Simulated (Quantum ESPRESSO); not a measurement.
**Carriers in K2Te**

Aim: where do the bands of K2Te have their extrema, how heavy are electrons and holes, and what Seebeck coefficient follows?

Calculated with Quantum ESPRESSO 7.5; DFT LDA, scalar-relativistic, plane waves, GBRV ultrasoft pseudopotentials.

The database entry behind the starting cell differs from later determinations by our own check (0.1 to 0.3 % short, probably kX units), so it need not match the best structure at ambient conditions.

## (1) Set-up

It takes space group Fm-3m (No. 225, cubic). Conventional cell: a = 8.152 Å, b = 8.152 Å, c = 8.152 Å, α = 90.00°, β = 90.00°, γ = 90.00°. Nearest to K lie 4 Te at 3.53 Å. Nearest to Te lie 8 K at 3.53 Å. Farther neighbours and most contacts between anions are not listed.

## (2) A first look on a coarse mesh

A coarse mesh with broad smearing shows cheaply whether there is a gap and how far the cell is from rest. The later settings follow from it.

probe.in

```
&control
   calculation = 'scf'
   prefix = 'x'
   outdir = './tmp'
   pseudo_dir = './pseudo'
   tprnfor = .true.
   tstress = .true.
   verbosity = 'high'
/
&system
   ibrav = 0
   nat = 3
   ntyp = 2
   ecutwfc = 40.0
   ecutrho = 240.0
   occupations = 'smearing'
   smearing = 'gaussian'
   degauss = 0.01
/
&electrons
   conv_thr = 1.0d-07
   mixing_beta = 0.7
   electron_maxstep = 100
/
ATOMIC_SPECIES
 K      39.0983  K.upf
 Te    127.6000  Te.upf
CELL_PARAMETERS angstrom
     0.000000000    4.076000000    4.076000000
     4.076000000    0.000000000    4.076000000
     4.076000000    4.076000000    0.000000000
ATOMIC_POSITIONS crystal
 K      0.250000000   0.250000000   0.250000000
 K      0.750000000   0.750000000   0.750000000
 Te     0.000000000   0.000000000   0.000000000
K_POINTS automatic
 4 4 4 0 0 0
```

Run with:

```
$ OMP_NUM_THREADS=1 mpirun -n 4 pw.x -nk 4 -in probe.in > probe.out
```

Log:

```text
Program PWSCF v.7.5

     This program is part of the open-source Quantum ESPRESSO suite
     for quantum simulation of materials; please cite
         "P. Giannozzi et al., J. Phys.:Condens. Matter 21 395502 (2009);
         "P. Giannozzi et al., J. Phys.:Condens. Matter 29 465901 (2017);
         "P. Giannozzi et al., J. Chem. Phys. 152 154105 (2020);
     in publications or presentations arising from this work. More details at

     Message from routine setup:
     using ibrav=0 with symmetry is DISCOURAGED, use correct ibrav instead

     G-vector sticks info
     --------------------
     sticks:   dense  smooth     PW     G-vecs:    dense   smooth      PW
     Sum        1945    1285    379                57121    30923    4909

     Using Slab Decomposition

     bravais-lattice index     =            0
     lattice parameter (alat)  =      10.8930  a.u.
     unit-cell volume          =     913.9641 (a.u.)^3
     number of atoms/cell      =            3
     number of atomic types    =            2
     number of electrons       =        24.00
     number of Kohn-Sham states=           16
     kinetic-energy cutoff     =      40.0000  Ry
     charge density cutoff     =     240.0000  Ry
     scf convergence threshold =      1.0E-07
     mixing beta               =       0.7000
     number of iterations used =            8  plain     mixing
     Exchange-correlation= SLA  PZ   NOGX NOGC
                           (   1   1   0   0   0   0   0)

     celldm(1)=  10.893013  celldm(2)=   0.000000  celldm(3)=   0.000000
     celldm(4)=   0.000000  celldm(5)=   0.000000  celldm(6)=   0.000000

     crystal axes: (cart. coord. in units of alat)
               a(1) = (   0.000000   0.707107   0.707107 )
               a(2) = (   0.707107   0.000000   0.707107 )
               a(3) = (   0.707107   0.707107   0.000000 )

     reciprocal axes: (cart. coord. in units 2 pi/alat)
               b(1) = ( -0.707107  0.707107  0.707107 )
               b(2) = (  0.707107 -0.707107  0.707107 )
               b(3) = (  0.707107  0.707107 -0.707107 )

     PseudoPot. # 1 for K  read from file:
     ./pseudo/K.upf
     Pseudo is Ultrasoft + core correction, Zval =  9.0
     Using radial grid of  841 points,  6 beta functions with:
                l(1) =   0
                l(2) =   0
                l(3) =   1
                l(4) =   1
                l(5) =   2
                l(6) =   2
     Q(r) pseudized with  6 coefficients,  rinner =    1.500   1.500   1.500
                                                       1.500   1.500

     PseudoPot. # 2 for Te read from file:
     ./pseudo/Te.upf
     Pseudo is Ultrasoft + core correction, Zval =  6.0
     Using radial grid of  891 points,  5 beta functions with:
                l(1) =   0
                l(2) =   0
                l(3) =   1
                l(4) =   1
                l(5) =   2
     Q(r) pseudized with  6 coefficients,  rinner =    1.800   1.800   1.800
                                                       1.800   1.800

     atomic species   valence    mass     pseudopotential
     K                 9.00    39.09830     K ( 1.00)
     Te                6.00   127.60000     Te( 1.00)

     48 Sym. Ops., with inversion, found

                                    s                        frac. trans.

      isym =  1     identity

 cryst.   s( 1) = (     1          0          0      )
                  (     0          1          0      )
                  (     0          0          1      )

 cart.    s( 1) = (  1.0000000 -0.0000000  0.0000000 )
                  ( -0.0000000  1.0000000  0.0000000 )
                  ( -0.0000000  0.0000000  1.0000000 )

      isym =  2     180 deg rotation - cart. axis [0,0,1]

 cryst.   s( 2) = (     0          1         -1      )
                  (     1          0         -1      )
                  (     0          0         -1      )

 cart.    s( 2) = ( -1.0000000  0.0000000  0.0000000 )
                  (  0.0000000 -1.0000000  0.0000000 )
                  (  0.0000000 -0.0000000  1.0000000 )

      isym =  3     180 deg rotation - cart. axis [0,1,0]

 cryst.   s( 3) = (     0         -1          1      )
                  (     0         -1          0      )
                  (     1         -1          0      )

 cart.    s( 3) = ( -1.0000000 -0.0000000 -0.0000000 )
                  (  0.0000000  1.0000000 -0.0000000 )
                  (  0.0000000  0.0000000 -1.0000000 )

      isym =  4     180 deg rotation - cart. axis [1,0,0]

 cryst.   s( 4) = (    -1          0          0      )
                  (    -1          0          1      )
                  (    -1          1          0      )

 cart.    s( 4) = (  1.0000000  0.0000000 -0.0000000 )
                  ( -0.0000000 -1.0000000 -0.0000000 )
                  ( -0.0000000 -0.0000000 -1.0000000 )

      isym =  5     180 deg rotation - cart. axis [1,1,0]

 cryst.   s( 5) = (    -1          0          1      )
[...]
cart.    s( 5) = ( -0.0000000  1.0000000 -0.0000000 )
[...]
isym =  6     180 deg rotation - cart. axis [1,-1,0]

 cryst.   s( 6) = (     0         -1          0      )
[...]
cart.    s( 6) = (  0.0000000 -1.0000000 -0.0000000 )
[...]
isym =  7      90 deg rotation - cart. axis [0,0,-1]

 cryst.   s( 7) = (     0          1          0      )
[...]
cart.    s( 7) = (  0.0000000  1.0000000  0.0000000 )
[...]
isym =  8      90 deg rotation - cart. axis [0,0,1]

 cryst.   s( 8) = (     1          0         -1      )
[...]
cart.    s( 8) = ( -0.0000000 -1.0000000  0.0000000 )
[...]
isym =  9     180 deg rotation - cart. axis [1,0,1]

 cryst.   s( 9) = (    -1          1          0      )
[...]
cart.    s( 9) = (  0.0000000  0.0000000  1.0000000 )
[...]
isym = 10     180 deg rotation - cart. axis [-1,0,1]

 cryst.   s(10) = (     0          0         -1      )
[...]
cart.    s(10) = ( -0.0000000  0.0000000 -1.0000000 )
[...]
isym = 11      90 deg rotation - cart. axis [0,1,0]

 cryst.   s(11) = (     0          0          1      )
[...]
cart.    s(11) = ( -0.0000000 -0.0000000  1.0000000 )
[...]
isym = 12      90 deg rotation - cart. axis [0,-1,0]

 cryst.   s(12) = (     1         -1          0      )
[...]
cart.    s(12) = (  0.0000000 -0.0000000 -1.0000000 )
[...]
------------------
     ethr =  4.24E-10,  avg # of iterations =  1.5

     End of self-consistent calculation

          k = 0.0000 0.0000 0.0000 (  3839 PWs)   bands (ev):

   -27.5682 -27.5398 -11.3061 -11.3061 -11.3061 -11.1925 -11.1925 -11.1925
    -6.9894   1.5821   1.5821   1.5821   3.6005   6.4757   6.4757   7.9929

     occupation numbers
     1.0000   1.0000   1.0000   1.0000   1.0000   1.0000   1.0000   1.0000
     1.0000   1.0000   1.0000   1.0000   0.0000   0.0000   0.0000   0.0000

          k = 0.1768 0.1768-0.1768 (  3885 PWs)   bands (ev):

   -27.5639 -27.5439 -11.2998 -11.2911 -11.2911 -11.2254 -11.2108 -11.2108
    -6.9220   1.1367   1.6120   1.6120   4.6154   6.4533   6.4535   7.1603

     occupation numbers
     1.0000   1.0000   1.0000   1.0000   1.0000   1.0000   1.0000   1.0000
     1.0000   1.0000   1.0000   1.0000   0.0000   0.0000   0.0000   0.0000

          k =-0.3536-0.3536 0.3536 (  3852 PWs)   bands (ev):

   -27.5537 -27.5537 -11.2892 -11.2591 -11.2550 -11.2550 -11.2493 -11.2493
    -6.8557   0.8869   1.6410   1.6410   5.4111   6.1416   6.4875   6.4875

     occupation numbers
     1.0000   1.0000   1.0000   1.0000   1.0000   1.0000   1.0000   1.0000
     1.0000   1.0000   1.0000   1.0000   0.0000   0.0000   0.0000   0.0000

          k = 0.3536 0.0000 0.0000 (  3928 PWs)   bands (ev):

   -27.5633 -27.5444 -11.3212 -11.3212 -11.2933 -11.2353 -11.1842 -11.1842
    -6.9009   1.0647   1.6019   1.6019   4.8520   5.9745   6.6288   6.8845

     occupation numbers
     1.0000   1.0000   1.0000   1.0000   1.0000   1.0000   1.0000   1.0000
     1.0000   1.0000   1.0000   1.0000   0.0000   0.0000   0.0000   0.0000

          k =-0.1768-0.5303 0.5303 (  3905 PWs)   bands (ev):

[...]
occupation numbers
[...]
k = 0.0000-0.3536 0.3536 (  3891 PWs)   bands (ev):

[...]
occupation numbers
[...]
k =-0.7071 0.0000 0.0000 (  3892 PWs)   bands (ev):

   -27.5583 -27.5489 -11.3890 -11.3348 -11.3348 -11.1751 -11.1751 -11.1610
    -6.8166   0.8172   1.6184   1.6184   4.6119   5.7486   7.8642   8.1404

     occupation numbers
     1.0000   1.0000   1.0000   1.0000   1.0000   1.0000   1.0000   1.0000
     1.0000   1.0000   1.0000   1.0000   0.0000   0.0000   0.0000   0.0000

          k =-0.7071 0.3536 0.0000 (  3884 PWs)   bands (ev):

   -27.5536 -27.5536 -11.3784 -11.3452 -11.2556 -11.2556 -11.1690 -11.1674
    -6.8163   1.1838   1.1838   1.5887   4.9241   6.5207   6.5208   7.1154

     occupation numbers
     1.0000   1.0000   1.0000   1.0000   1.0000   1.0000   1.0000   1.0000
     1.0000   1.0000   1.0000   1.0000   0.0000   0.0000   0.0000   0.0000

     the Fermi energy is     2.2954 ev

!    total energy              =    -140.69063463 Ry
     estimated scf accuracy    <       0.00000005 Ry
     smearing contrib. (-TS)   =      -0.00000000 Ry
     internal energy E=F+TS    =    -140.69063463 Ry

     The total energy is F=E-TS. E is the sum of the following terms:
     one-electron contribution =     -63.17307986 Ry
     hartree contribution      =      36.32752769 Ry
     xc contribution           =     -32.21225409 Ry
     ewald contribution        =     -81.63282837 Ry

     convergence has been achieved in  11 iterations

     Forces acting on atoms (cartesian axes, Ry/au):

     atom    1 type  1   force =     0.00000000   -0.00000000   -0.00000000
     atom    2 type  1   force =    -0.00000000    0.00000000    0.00000000
     atom    3 type  2   force =    -0.00000000   -0.00000000   -0.00000000
     The non-local contrib.  to forces
     atom    1 type  1   force =    -0.00000000    0.00000000   -0.00000000
     atom    2 type  1   force =     0.00000000   -0.00000000    0.00000000
     atom    3 type  2   force =    -0.00000000   -0.00000000    0.00000000
     The ionic contribution  to forces
     atom    1 type  1   force =     0.00000000   -0.00000000    0.00000000
     atom    2 type  1   force =     0.00000000    0.00000000    0.00000000
     atom    3 type  2   force =     0.00000000    0.00000000    0.00000000
     The local contribution  to forces
     atom    1 type  1   force =    -0.00000000   -0.00000000   -0.00000000
     atom    2 type  1   force =    -0.00000000   -0.00000000   -0.00000000
     atom    3 type  2   force =    -0.00000000    0.00000000   -0.00000000
     The core correction contribution to forces
     atom    1 type  1   force =    -0.00000000   -0.00000000   -0.00000000
     atom    2 type  1   force =    -0.00000000   -0.00000000   -0.00000000
     atom    3 type  2   force =     0.00000000    0.00000000   -0.00000000
     The Hubbard contrib.    to forces
     atom    1 type  1   force =     0.00000000    0.00000000    0.00000000
     atom    2 type  1   force =     0.00000000    0.00000000    0.00000000
     atom    3 type  2   force =     0.00000000    0.00000000    0.00000000
     The SCF correction term to forces
     atom    1 type  1   force =     0.00000000   -0.00000000   -0.00000000
     atom    2 type  1   force =     0.00000000    0.00000000    0.00000000
     atom    3 type  2   force =    -0.00000000   -0.00000000   -0.00000000

     Total force =     0.000000     Total SCF correction =     0.000000

     Computing stress (Cartesian axis) and pressure

          total   stress  (Ry/bohr**3)                   (kbar)     P=      -18.01
  -0.00012246  -0.00000000   0.00000000          -18.01       -0.00        0.00
  -0.00000000  -0.00012246  -0.00000000           -0.00      -18.01       -0.00
   0.00000000  -0.00000000  -0.00012246            0.00       -0.00      -18.01

     kinetic stress (kbar)   4423.78     -0.00     -0.00
                               -0.00   4423.78     -0.00
                               -0.00     -0.00   4423.78

     local   stress (kbar)  -1627.95     -0.00      0.00
                               -0.00  -1627.95     -0.00
                                0.00     -0.00  -1627.95

     nonloc. stress (kbar)    829.93      0.00      0.00
                                0.00    829.93      0.00
                                0.00      0.00    829.93

     hartree stress (kbar)   1949.01      0.00      0.00
                                0.00   1949.01      0.00
                                0.00      0.00   1949.01

     exc-cor stress (kbar)    691.65      0.00      0.00
                                0.00    691.65      0.00
                                0.00      0.00    691.65

     corecor stress (kbar)  -1904.75      0.00     -0.00
                                0.00  -1904.75     -0.00
                               -0.00     -0.00  -1904.75

     ewald   stress (kbar)  -4379.68      0.00      0.00
                                0.00  -4379.68      0.00
                                0.00      0.00  -4379.68

     hubbard stress (kbar)      0.00      0.00      0.00
                                0.00      0.00      0.00
                                0.00      0.00      0.00

     DFT-D   stress (kbar)      0.00      0.00      0.00
[...]
XDM     stress (kbar)      0.00      0.00      0.00
[...]
dft-nl  stress (kbar)      0.00      0.00      0.00
                                0.00      0.00      0.00
                                0.00      0.00      0.00

     TS-vdW  stress (kbar)      0.00      0.00      0.00
                                0.00      0.00      0.00
                                0.00      0.00      0.00

     MDB     stress (kbar)      0.00      0.00      0.00
                                0.00      0.00      0.00
                                0.00      0.00      0.00

     3D-RISM stress (kbar)      0.00      0.00      0.00
                                0.00      0.00      0.00
                                0.00      0.00      0.00

     Writing all to output data dir ./tmp/x.save/ :
     XML data file, charge density, pseudopotentials, collected wavefunctions

   JOB DONE.
```

It took 5.7 s on 4 MPI ranks of Arm Neoverse V2, shared host; peak memory 0.14 GiB; 23 s of CPU time.

Numbers from this step:

```yaml
free_energy: -1914.1936 eV
energy_per_atom: -638.0645 eV
volume_per_atom: 45.15 Å³
pressure: -1.801 GPa
gap_on_the_ground_state_mesh: 1.959 eV
```

The cell starts stretched (-1.8 GPa), and the mesh shows a gap of 1.96 eV.

(Part 1 of 6 ends here.)

[Launcher and loader lines and one remark on files are left out of these logs.]

[Logs are printed without paths, hosts, clocks, repeated set-up lines and the standing remarks that a program may print on its own settings, such as how far it seeks lower states.]

[Hosts, paths, dates, database ids (printed as entryN), source tags and the programs' standing remarks are cut or masked in the printed files.]
